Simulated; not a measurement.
# Angle-resolved view of the (210) face of CsCl-type CaCd (slab Ca6Cd5), part 3 of 3

Aim: the bands that angle-resolved photoemission would see on the (210) face of CsCl-type CaCd (slab Ca6Cd5), and the vacuum level.

DFT, PBEsol, plane-wave PAW, default files, scalar-relativistic (the session's first sound run).

So far, work function, upper face (eV): step 3 (relaxation) 2.87; step 4 (bands by layer) 2.88.

**5. With spin–orbit coupling**

This step: DFT, PBEsol, plane-wave PAW, default files, with spin-orbit coupling.

Spin–orbit coupling splits and shifts levels of heavy atoms, so the bands are solved again with spinors.

Input file input.yaml:

```yaml
crystal:
  lattice:
    - [3.80926031, 0.0, 0.0]
    - [0.0, 8.5177649972, 0.0]
    - [0.0, 0.0, 21.5177649972]
  atoms:
    - { symbol: Ca, position: [1.0, 0.2990869804, 0.6896718628] }
    - { symbol: Cd, position: [0.5, 0.0097838688, 0.6494781951] }
    - { symbol: Ca, position: [1.0, 0.7077336244, 0.6176199323] }
    - { symbol: Cd, position: [0.5, 0.408760851, 0.579169607] }
    - { symbol: Ca, position: [1.0, 0.108760851, 0.539584804] }
    - { symbol: Cd, position: [0.5, 0.808760851, 0.5] }
    - { symbol: Ca, position: [1.0, 0.508760851, 0.460415196] }
    - { symbol: Cd, position: [0.5, 0.208760851, 0.420830393] }
    - { symbol: Ca, position: [1.0, 0.9097880776, 0.3823800677] }
    - { symbol: Cd, position: [0.5, 0.6077378332, 0.3505218049] }
    - { symbol: Ca, position: [1.0, 0.3184347216, 0.3103281372] }
kpoints:
  mp_grid: { grid: [10, 6, 1] }
  band_path:
    path:
      - [0.5, 0.0, 0.0]
      - [0.0, 0.0, 0.0]
      - [0.0, 0.5, 0.0]
      - [0.5, 0.5, 0.0]
      - [0.5, 0.0, 0.0]
    npoints: 15
scf:
  occupations: { method: fermi_dirac, width: 0.05 }
  n_extra_bands: 40
hamiltonian:
  xc: pbesol
  pseudopotentials: { kind: paw_fr }
output:
  forces: true
  write_potential: true
  volumetric_format: []
  fatbands: true
magnetization:
  noncollinear: true
  spin_orbit: true
```

On the command line:

```console
> dft run input.yaml --threads 4 --pin off --max-ram 14336MiB --backend cpu --events-out ev --progress --plain --runs-dir out
```

Numbers of over 12 decimals in the logs are rounded to 6 here.

The program printed:

```text
[...]
non-collinear run that drives no moment, with spin-orbit: no starting moment large enough to seed its density (crystal.atoms[].spin), no starting occupations that ask for one, no magnetisation constraint and no magnetic field, so the semilocal B_xc is pinned to zero
Crystal: 11 atoms, lattice volume = 698.174 Å³
Basis set: ecut = 420 eV, 13703 PW (Γ), exchange–correlation on 54×120×288 points (8 copies of the dense FFT grid, shifted against one another)
Bands: 200, of which v1, the nominal top of the filled ones, is band 160 counted from 1 (159 counted from 0)
Symmetry: 4 space group operations + 4 with time reversal
[...]
k-points: 24 of 60
Projection manifold: j_resolved (fully-relativistic pseudo-atomic orbitals)
[...]
SCF iter   1: F=—  HF=-51699.965877 eV  |F-HF|=—  |Δ(HF+E_count)|=         —  Δρ=2.11e-2  dr2=1.74e1  dr2_m=0.00e0 (ungated)  ethr=3.10e-3  |M|=0.00e0 ∫|m|=0.00e0 μB  |m|>n=0.0e0 m-floor=0.0e0 τ_xc=0.0e0  β_m=1.00  ⟨swp⟩=11.0  Hψ=13113  notcnv=0  defer=434
[...]
spin=Noncollinear: LDOS preconditioning applied to the charge; magnetization (m_x, m_y, m_z) channels mix plain (no charge-response kernel on spin).
SCF iter   2: F=—  HF=-51698.697004 eV  |F-HF|=—  |Δ(HF+E_count)|=    1.27e0  Δρ=2.68e-2  dr2=7.30e0  dr2_m=0.00e0 (ungated)  ethr=3.10e-3  |M|=0.00e0 ∫|m|=0.00e0 μB  |m|>n=0.0e0 m-floor=0.0e0 τ_xc=0.0e0  β_m=0.76  ⟨swp⟩=4.7  Hψ=5314  notcnv=0  defer=494
[...]
SCF iter  10: F=-51697.105247 eV  HF=-51697.105247 eV  |F-HF|=2.11e-8  |Δ(HF+E_count)|=   1.96e-8  Δρ=2.47e-6  dr2=7.41e-8  dr2_m=0.00e0 (ungated)  ethr=6.25e-11  |M|=0.00e0 ∫|m|=0.00e0 μB  |m|>n=0.0e0 m-floor=0.0e0 τ_xc=0.0e0  ⟨swp⟩=23.5  Hψ=22640  notcnv=0
SCF 1 converged in 10 iterations: F = -51697.105247 eV  dr2 = 7.41e-8
[...]
SCF converged after 10 iterations
Magnetization: |M| = 0.0000 μB,  M = (+0.0000, +0.0000, +0.0000) μB
Absolute magnetization: 0.0000 μB (∫|m|)
  site 0: m = (+0.0000, +0.0000, +0.0000) μB, |m| = 0.0000 μB  (R = 1.31 Å)
  site 1: m = (+0.0000, +0.0000, +0.0000) μB, |m| = 0.0000 μB  (R = 1.30 Å)
  site 2: m = (+0.0000, +0.0000, +0.0000) μB, |m| = 0.0000 μB  (R = 1.35 Å)
  site 3: m = (+0.0000, +0.0000, +0.0000) μB, |m| = 0.0000 μB  (R = 1.31 Å)
  site 4: m = (+0.0000, +0.0000, +0.0000) μB, |m| = 0.0000 μB  (R = 1.30 Å)
  site 5: m = (+0.0000, +0.0000, +0.0000) μB, |m| = 0.0000 μB  (R = 1.35 Å)
  site 6: m = (+0.0000, +0.0000, +0.0000) μB, |m| = 0.0000 μB  (R = 1.30 Å)
  site 7: m = (+0.0000, +0.0000, +0.0000) μB, |m| = 0.0000 μB  (R = 1.31 Å)
  site 8: m = (+0.0000, +0.0000, +0.0000) μB, |m| = 0.0000 μB  (R = 1.35 Å)
  site 9: m = (+0.0000, +0.0000, +0.0000) μB, |m| = 0.0000 μB  (R = 1.30 Å)
  site 10: m = (+0.0000, +0.0000, +0.0000) μB, |m| = 0.0000 μB  (R = 1.31 Å)
Free energy (F): -51697.105247 eV
[...]
Internal energy: -51697.047988 eV  (E = F + TS)
E sigma→0 (E₀):  -51697.076618 eV
Entropy (-TS):   -0.057258 eV (-5.205 meV/atom)
Fermi energy:    2.515390 eV
[...]
--- Forces (eV/Å), atoms counted from 1 ---
  atom   1  Ca    -0.00000000    -0.01161707    -0.01662530
  atom   2  Cd     0.00000000     0.00896479    -0.00074412
  atom   3  Ca    -0.00000000    -0.00059824    -0.01296135
  atom   4  Cd    -0.00000000     0.05232401     0.02655739
  atom   5  Ca    -0.00000000    -0.05009064    -0.22277421
  atom   6  Cd     0.00000000     0.00000000     0.00000000
  atom   7  Ca     0.00000000     0.05009064     0.22277421
  atom   8  Cd     0.00000000    -0.05232401    -0.02655739
  atom   9  Ca     0.00000000     0.00059824     0.01296135
  atom  10  Cd    -0.00000000    -0.00896479     0.00074412
  atom  11  Ca     0.00000000     0.01161707     0.01662530
  max |Σ_I F_I| component: 1.39e-17 eV/Å
--- Band table (eV; the first three rows and the last of 24) ---
  k-point 0: bands = [... 156 lower, 1.9444, 1.9444, 2.6873, 2.6873, 3.1338, 3.1338, 3.1679, 3.1679, ... 36 higher]
  k-point 1: bands = [... 156 lower, 2.1406, 2.1406, 2.6543, 2.6543, 2.9327, 2.9327, 3.2580, 3.2580, ... 36 higher]
  k-point 2: bands = [... 156 lower, 2.1246, 2.1246, 2.5734, 2.5734, 2.7996, 2.7996, 3.1444, 3.1444, ... 36 higher]
  k-point 23: bands = [... 156 lower, 1.9096, 1.9096, 2.0452, 2.0452, 2.2844, 2.2844, 2.5977, 2.5977, ... 36 higher]
```

The job ended after 32 min (4 threads of Arm Neoverse V1, shared host; peak memory 11 GiB).

This step gave:

```yaml
free_energy: -51697.1052 eV
energy_at_zero_smearing: -51697.0766 eV
smearing_term_ts: 0.05726 eV
work_function_upper_face: 2.876 eV
work_function_lower_face: 2.876 eV
```

Electronic bands along the path, in eV, zero at the Fermi level; # counts the bands kept:

```
          point    #21    #22    #23    #24    #25    #26   #27   #28
              X  -0.41  -0.41  -0.21  -0.21   0.17   0.17  0.38  0.38
0.47 of the way  -0.16  -0.16   0.35   0.35   0.38   0.38  0.71  0.71
              Γ   0.17   0.17   0.62   0.62   0.65   0.65  1.06  1.06
0.53 of the way   0.14   0.14   0.34   0.34   0.58   0.58  0.81  0.81
              Y  -0.09  -0.09   0.07   0.07   0.45   0.45  0.83  0.83
0.53 of the way   0.07   0.07   0.15   0.15   0.34   0.34  0.38  0.38
              S  -0.47  -0.47  -0.23  -0.23   0.08   0.08  0.13  0.13
0.53 of the way  -0.30  -0.30  -0.24  -0.24  -0.12  -0.12  0.37  0.37
              X  -0.41  -0.41  -0.21  -0.21   0.17   0.17  0.38  0.38
```

Side by side:

```
                      quantity  this run  base run  difference
work function, upper face (eV)    2.8757    2.8768    -0.00110
work function, lower face (eV)    2.8757    2.8768    -0.00110
```

Of the bands kept, 6 cross the Fermi level on this path (spinor bands, one electron each).

**6. With LDA**

This step: DFT, LDA, plane-wave PAW, default files, scalar-relativistic.

The run is repeated with LDA on the same cell, to see how much the levels hang on the functional.

input.yaml, as its differences from that of step 5:

```diff
@@ -19,16 +19,8 @@
   mp_grid: { grid: [10, 6, 1] }
-  band_path:
-    path:
-      - [0.5, 0.0, 0.0]
-      - [0.0, 0.0, 0.0]
-      - [0.0, 0.5, 0.0]
-      - [0.5, 0.5, 0.0]
-      - [0.5, 0.0, 0.0]
-    npoints: 15
 scf:
   occupations: { method: fermi_dirac, width: 0.05 }
-  n_extra_bands: 40
+  n_extra_bands: 20
 hamiltonian:
-  xc: pbesol
-  pseudopotentials: { kind: paw_fr }
+  xc: lda
+  pseudopotentials: { kind: paw }
 output:
@@ -37,5 +29,18 @@
   volumetric_format: []
-  fatbands: true
-magnetization:
-  noncollinear: true
-  spin_orbit: true
+  eigenstates:
+    kpoints:
+      - [0.5, 0.0, 0.0]
+      - [0.45833333, 0.0, 0.0]
+      - [0.41666667, 0.0, 0.0]
+      - [0.375, 0.0, 0.0]
+      - [0.33333333, 0.0, 0.0]
+      - [0.29166667, 0.0, 0.0]
+      # [... 28 more points ...]
+      - [0.5, 0.16666667, 0.0]
+      - [0.5, 0.08333333, 0.0]
+    e_range: [-8.0, 4.0]
+    unfold:
+      supercell_matrix: [[1, 0, 0], [0, 1, 0], [0, 0, 1]]
+      layers:
+        axis: 3
+        edges: [0.124435, 0.430727, 0.430827, 0.569172, 0.569272, 0.875564]
```

The program printed:

```text
[...]
Crystal: 11 atoms, lattice volume = 698.174 Å³
Basis set: ecut = 420 eV, 13703 PW (Γ)
Bands: 100, of which v1, the nominal top of the filled ones, is band 80 counted from 1 (79 counted from 0)
Symmetry: 4 space group operations
[...]
k-points: 24 of 60
[...]
SCF iter   1: F=—  HF=-51226.150470 eV  |F-HF|=—  |Δ(HF+E_count)|=         —  Δρ=4.38e-3  dr2=1.60e-1  ethr=1.77e-3  ⟨swp⟩=12.4  Hψ=12331  notcnv=0  defer=58
[...]
SCF iter   8: F=-51226.114319 eV  HF=-51226.114319 eV  |F-HF|=7.09e-9  |Δ(HF+E_count)|=   4.34e-8  Δρ=2.20e-6  dr2=5.54e-8  ethr=6.25e-11  ⟨swp⟩=21.2  Hψ=18601  notcnv=0
SCF 1 converged in 8 iterations: F = -51226.114319 eV  dr2 = 5.54e-8
[...]
SCF converged after 8 iterations
Free energy (F): -51226.114319 eV
[...]
Internal energy: -51226.057671 eV  (E = F + TS)
E sigma→0 (E₀):  -51226.085995 eV
Entropy (-TS):   -0.056647 eV (-5.150 meV/atom)
Fermi energy:    2.350223 eV
[...]
--- Forces (eV/Å), atoms counted from 1 ---
  atom   1  Ca    -0.00000000    -0.06944441    -0.21003073
  atom   2  Cd    -0.00000000     0.05365325    -0.12239244
  atom   3  Ca    -0.00000000     0.02352838    -0.13778712
  atom   4  Cd     0.00000000     0.04993255     0.04725625
  atom   5  Ca    -0.00000000    -0.05696047    -0.19601057
  atom   6  Cd    -0.00000000     0.00000000     0.00000000
  atom   7  Ca     0.00000000     0.05696047     0.19601057
  atom   8  Cd     0.00000000    -0.04993255    -0.04725625
  atom   9  Ca     0.00000000    -0.02352838     0.13778712
  atom  10  Cd     0.00000000    -0.05365325     0.12239244
  atom  11  Ca     0.00000000     0.06944441     0.21003073
  max |Σ_I F_I| component: 5.55e-17 eV/Å
--- Band table (eV; the first three rows and the last of 24) ---
  k-point 0: bands = [... 76 lower, 0.9866, 1.3088, 1.8000, 2.5423, 2.9892, 3.0055, 3.3942, 3.5366, ... 16 higher]
  k-point 1: bands = [... 76 lower, 1.1439, 1.3090, 1.9802, 2.5111, 2.7883, 3.0943, 3.3204, 3.3940, ... 16 higher]
  k-point 2: bands = [... 76 lower, 1.4064, 1.7048, 1.9676, 2.4184, 2.6543, 2.9846, 3.0043, 3.3193, ... 16 higher]
  k-point 23: bands = [... 76 lower, 1.2577, 1.4551, 1.8117, 1.8367, 2.1211, 2.4260, 2.4900, 3.1303, ... 16 higher]
```

Wall time 77 s (4 threads); peak memory 2.2 GiB.

Numbers from this step:

```yaml
free_energy: -51226.1143 eV
energy_at_zero_smearing: -51226.0860 eV
smearing_term_ts: 0.05665 eV
fermi_energy: 2.350 eV
work_function_upper_face: 3.023 eV
work_function_lower_face: 3.023 eV
```

A(k,E), total over k along the path and E. Zero: Fermi level.

Ten even steps from '0' (0.0 eV⁻¹) to '9' (12.0 eV⁻¹), each cell a mean:
```
7777787777777777789998777997654456677
5656667788877788766555776556788887655
7765555567877776656667544667765566777
2223335666677665555566864222454443232
3222355443333333333332255533222223333
3445533211111123322232335444233222233
4564353211100111243343333765443455554
3324321221111112212222222024433222333
1111122111122221011111000101312232111
0010001121111111100000011000243311000
3200000001111111111111000011000011233
3332000000000000000000011100011111233
1111432000000000111111100001221223211
1011012443222221000000001221332221111
0110110001222211110011222122000000000
0001101110000011112211102310000000000
0000011001111111110002231000000000000
0000000110000000112220000000000000000
0000000000111111000000000000000000000
0000000000000000000000000000000000000
0000000000000000000000000000000000000
0000000000000000000000000000000000000
```
Columns: k along the path (Å⁻¹) from 0 to 2.39 (not evenly spaced); rows upwards: E (eV) from -7.7 to 2.76.

Peaks of A(k,E) at the labelled points: for each region the eleven nearest the zero at most, each over 6 % of that point's highest, and the highest may be left out; weight and spread sum the levels within three half widths or 0.3 eV, so near peaks share levels. Peaks of the spectral function, the first 40 of 132 rows:

```
point  weight on  E (eV)  A (1/eV)  weight near the peak  rms spread of levels (eV)
    X      total   -1.48      6.55                     1                          0
    X      total   -0.66     12.46                     4                       0.12
    X      total   -0.44     11.79                     5                      0.178
    X      total    -0.2     7.241                     3                      0.114
    X      total    0.18       7.3                     3                      0.109
    X      total     0.4     11.53                     3                      0.109
    X      total    0.76     6.783                     1                          0
    X      total     1.4      13.1                     5                       0.14
    X      total    1.66     16.41                     5                       0.13
    X      total    1.98     9.127                     4                       0.17
    X      total    2.08     10.21                     4                      0.128
    X        top   -1.48     2.821                 0.434                          0
    X        top   -0.66     3.414                 1.266                      0.114
    X        top   -0.44     4.388                 1.612                       0.17
    X        top    -0.2     2.516                 1.093                      0.113
    X        top    0.18     2.378                 1.164                      0.103
    X        top     0.4     4.871                 1.164                      0.103
    X        top    0.76     3.094                 0.462                          0
    X        top     1.4      5.51                 1.977                      0.138
    X        top    1.66     6.526                 2.075                      0.133
    X        top       2     3.312                 1.548                      0.177
    X        top    2.08     3.804                 1.364                      0.121
    X     middle   -1.48     0.906                 0.132                          0
    X     middle   -0.68     5.904                 1.466                      0.119
    X     middle   -0.42     3.182                 1.774                      0.185
    X     middle    -0.2     2.208                 0.812                      0.114
    X     middle    0.18     2.541                 0.671                      0.117
    X     middle    0.42     1.813                 0.671                      0.117
    X     middle    0.76     0.592                 0.075                          0
    X     middle    1.32     2.298                 0.574                      0.056
    X     middle    1.42     2.107                 1.134                      0.155
    X     middle    1.66     3.332                 0.842                      0.117
    X     middle    1.98     2.502                 0.898                      0.132
    Γ      total   -1.82     6.584                     1                          0
    Γ      total   -1.36     6.655                     1                          0
    Γ      total   -1.04     6.677                     1                          0
    Γ      total   -0.56     6.349                     1                          0
    Γ      total     0.2     6.561                     1                          0
    Γ      total    0.64     12.66                     2                      0.008
    Γ      total    1.04     8.134                     4                        0.1
```

The planar mean, electrostatic potential oscillates, so the rows of the table below give means over windows of 1 Å about each position, cut where the curve ends. Its maxima inside the range that stand out by 2 % of the span (Å: eV): 7.3: -4.01, 9.1: -3.39, 10.8: -3.21, 12.4: -3.39, 14.2: -4.01. Its minima: 7.0: -4.19, 8.2: -5.30, 9.9: -4.37, 11.7: -4.37, 13.3: -5.30, 14.5: -4.19.

From the Fermi level. The planar mean, electrostatic potential by z; means over each step:

```
z (Å)  planar mean, electrostatic potential (eV)
    0                                       3.02
    1                                       3.02
    2                                       3.02
    3                                       3.01
    4                                       2.95
    5                                       2.53
    6                                     0.0665
    7                                      -3.85
    8                                      -4.84
    9                                      -3.80
   10                                      -4.09
   11                                      -3.63
   12                                      -3.91
   13                                      -4.54
   14                                      -4.34
   15                                      -2.46
   16                                       1.77
   17                                       2.82
   18                                       2.99
   19                                       3.02
   20                                       3.02
   21                                       3.02
```

Levels are drawn here with a half width of 0.05 eV, so heights of A(k,E) don't compare between steps with other widths.

Side by side:

```
                      quantity  this run  base run  difference
work function, upper face (eV)    3.0235    2.8768       0.147
work function, lower face (eV)    3.0235    2.8768       0.147
```

One result that differs is the work function, upper face, 3.02 eV against 2.88 eV.

**7. Summary of results**

| Quantity | Value |
| --- | --- |
| work function | 2.88 eV |
| Cd 4d centre of the filled part above −10 eV, from the plotted curve, middle | -8.44 eV |

**Reading.** The Fermi level of the (210) face of CsCl-type CaCd (slab Ca6Cd5) lies 2.88 eV below the vacuum. These regions are too coarse for a count of the upper face's surface states. At 21.2 eV the valence spectrum has its highest listed peak within 10.8 eV at 8.6 eV (Cd 4d). At 1486.7 eV the valence spectrum has its highest listed peak within 13 eV at 8.5 eV (Cd 4d). The shell named is the one with most of the intensity, cross sections included, not always the one with most states there. With spin-orbit coupling on, the work function stays within 0.02 eV. With LDA, the work function moves from 2.88 to 3.02 eV. The structure comes from a computed Materials Project entry, not from a measurement. Semilocal functionals put filled localised shells such as Cd 4d too near the top of the filled states. Small or evenly spaced maxima in the DOS and spectra can be ripples of the k-mesh or the slab's few quantum-well levels. The slab's own atoms span 8.2 Å, so bulk bands appear as a few quantum-well levels, and states of the two faces can mix.

[Logs are printed without paths, hosts, clocks, repeated set-up lines and the standing remarks that a program may print on its own settings, such as how far it seeks lower states.]

[Hosts, paths, dates, database ids (printed as entryN), source tags and the programs' standing remarks are cut or masked in the printed files.]

[Maps of the electrostatic potential energy from the program leave out the sawtooth potential of an applied field or a dipole correction, so their vacuum need not be flat; work functions include it.]
